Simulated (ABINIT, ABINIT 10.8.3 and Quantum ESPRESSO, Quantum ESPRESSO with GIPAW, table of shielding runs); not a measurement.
# NMR shieldings of K2S in space group Fm-3m by two methods

How well do two plane-wave methods agree on the shieldings of K2S in space group Fm-3m?

Method: DFT, plane-wave PAW; levels as the steps name them, in ABINIT 10.8.3 and Quantum ESPRESSO with GIPAW.

This is a report of a sequence of runs, with most program output left out.

**1. The structure**

Symmetry: Fm-3m, No. 225, cubic system. The conventional cell has a = 7.391 Å, b = 7.391 Å, c = 7.391 Å, α = 90.00°, β = 90.00°, γ = 90.00°. Nearest to K lie 4 S at 3.20 Å. S has 8 K at 3.20 Å nearest. Farther neighbours and most contacts between anions are not listed.

**2. GIPAW: ground state**

GIPAW goes first: it uses the crystal's symmetry and gives all sites in one run.

A patched development version of Quantum ESPRESSO; PAW files made with ld1.x from the pslibrary 1.0.0 recipes.

scf.in reads:

```
&control
  calculation = 'scf'
  prefix = 'x'
  outdir = './tmp/'
  pseudo_dir = './'
/
&system
  ibrav = 0
  nat = 3
  ntyp = 2
  ecutwfc = 55
  ecutrho = 330
  nbnd = 14
/
&electrons
  conv_thr = 1.0d-10
  mixing_beta = 0.7
  electron_maxstep = 100
/
ATOMIC_SPECIES
  K 39.098 K.pbe-spn-kjpaw_psl.1.0.0-gipaw.UPF
  S 32.060 S.pbe-n-kjpaw_psl.1.0.0-gipaw.UPF
CELL_PARAMETERS angstrom
  0.00000000 3.69550000 3.69550000
  3.69550000 0.00000000 3.69550000
  3.69550000 3.69550000 0.00000000
ATOMIC_POSITIONS crystal
  K 0.75000000 0.75000000 0.75000000
  K 0.25000000 0.25000000 0.25000000
  S 0.00000000 0.00000000 0.00000000
K_POINTS automatic
  4 4 4 0 0 0
```

Run with:

```bash
$ mpirun -np 4 pw.x -nk 4 -in scf.in > scf.out
```

Elapsed: 12 s, on 4 MPI ranks of Arm Neoverse V2, shared host; peak memory 0.61 GiB.

**3. GIPAW: response**

nmr.in reads:

```
&inputgipaw
  job = 'nmr'
  prefix = 'x'
  tmp_dir = './tmp/'
  restart_mode = 'from_scratch'
  verbosity = 'low'
  q_gipaw = 0.01
  spline_ps = .true.
  conv_threshold = 1.0d-14
  use_nmr_macroscopic_shape = .false.
  pawproj(1) = .true.
  pawproj(2) = .true.
/
```

Run with:

```bash
$ mpirun -np 4 gipaw.x -in nmr.in > nmr.out
```

Wall time 57 s (4 MPI ranks); peak memory 0.38 GiB.

**4. Converse method: dipole on K1; PBE, zora 0, 19 Ha, 3×3×3 (4 shifts)**

A nuclear dipole of one atomic unit is put on one atom. The ground state with the dipole is followed by the k-derivatives of the wave functions, and the induced orbital moment, with its sign turned, is the shielding tensor applied to the dipole's direction; the site's symmetry gives the rest. The dipole breaks time reversal, so the whole zone is sampled. JTH 2.0 datasets hold the cores' Lamb term.

run.abi reads:

```
ndtset 2
acell 3*1.0 Angstrom
rprim
  0.00000000 3.69550000 3.69550000
  3.69550000 0.00000000 3.69550000
  3.69550000 3.69550000 0.00000000
natom 3
ntypat 2
znucl 19 16
typat 1 1 2
xred
  0.75000000 0.75000000 0.75000000
  0.25000000 0.25000000 0.25000000
  0.00000000 0.00000000 0.00000000
pseudos "K_PBE_JTH.xml, S_PBE_JTH.xml"
ecut 19
pawecutdg 38
pawovlp -1
kptopt 3
ngkpt 3 3 3
nshiftk 4
shiftk 0.5 0.5 0.5  0.5 0 0  0 0.5 0  0 0 0.5
nband 12
occopt 1
nsym 1
symmorphi 0
istwfk *1
chkprim 0
chksymbreak 0
chksymtnons 0
optforces 0
optstress 0
pawcpxocc 2
usexcnhat 0
paral_atom 0
paral_kgb 0
prtden 0
prteig 0
prtebands 0
prtgsr 0
natnd 1
iatnd 1
atndlist 1 0 0
tolvrs1 1d-14
nstep1 50
rfddk2 1
rfdir2 1 1 1
iscf2 -3
getwfk2 -1
orbmag2 2
tolwfr2 1d-18
nstep2 30
prtwf2 0
```

Run with:

```bash
$ abinit run.abi > log
```

Along the dipole the shielding is 1044.7 ppm. The Chern vector, which should vanish, has length 1.3e-09.

**5. All levels side by side**

Isotropic shieldings in ppm, all without the macroscopic shape term. Core time is summed over the runs of a row, on shared hosts.

| method | functional | relativity | cutoff | mesh | core time | σ K1 | σ S3 |
| --- | --- | --- | --- | --- | --- | --- | --- |
| GIPAW | PBE | scalar | 55 Ry | 4×4×4 | 4.6 min | 1046.2 | 558.5 |
| converse | PBE | zora 0 | 19 Ha | 3×3×3, 4 shifts | - | 1044.7 | - |

**6. Results**

- σ_iso of 39K (K1), GIPAW: 1046.2 ppm
- σ_iso of 39K (K1), converse, zora 0: 1044.7 ppm
- σ_iso of 33S (S3), GIPAW: 558.5 ppm

In words: Without spin-orbit coupling the converse values lie -1.5 ppm (K1) from GIPAW's. GIPAW's log counts at most 1 level as not converged, no more than its empty bands; which ones isn't printed. This build of gipaw.x prints that it isn't audited and that its numbers are no references by themselves. Not shown: 2 further runs without a result: ABINIT didn't converge; ABINIT (empty bands under fixed occupations) reached its time limit. GIPAW's mesh and the cutoffs were not varied. Atoms are fixed at the given structure, with no thermal motion. The shape term of a sphere, left out, would add about 8 ppm to every shielding, by GIPAW's valence susceptibility.

[Logs are printed without paths, hosts, clocks, repeated set-up lines and the standing remarks that a program may print on its own settings, such as how far it seeks lower states.]

[Hosts, paths, dates, database ids (printed as entryN), source tags and the programs' standing remarks are cut or masked in the printed files.]

[This study's Quantum ESPRESSO runs used a patched development version (8.0dev).]
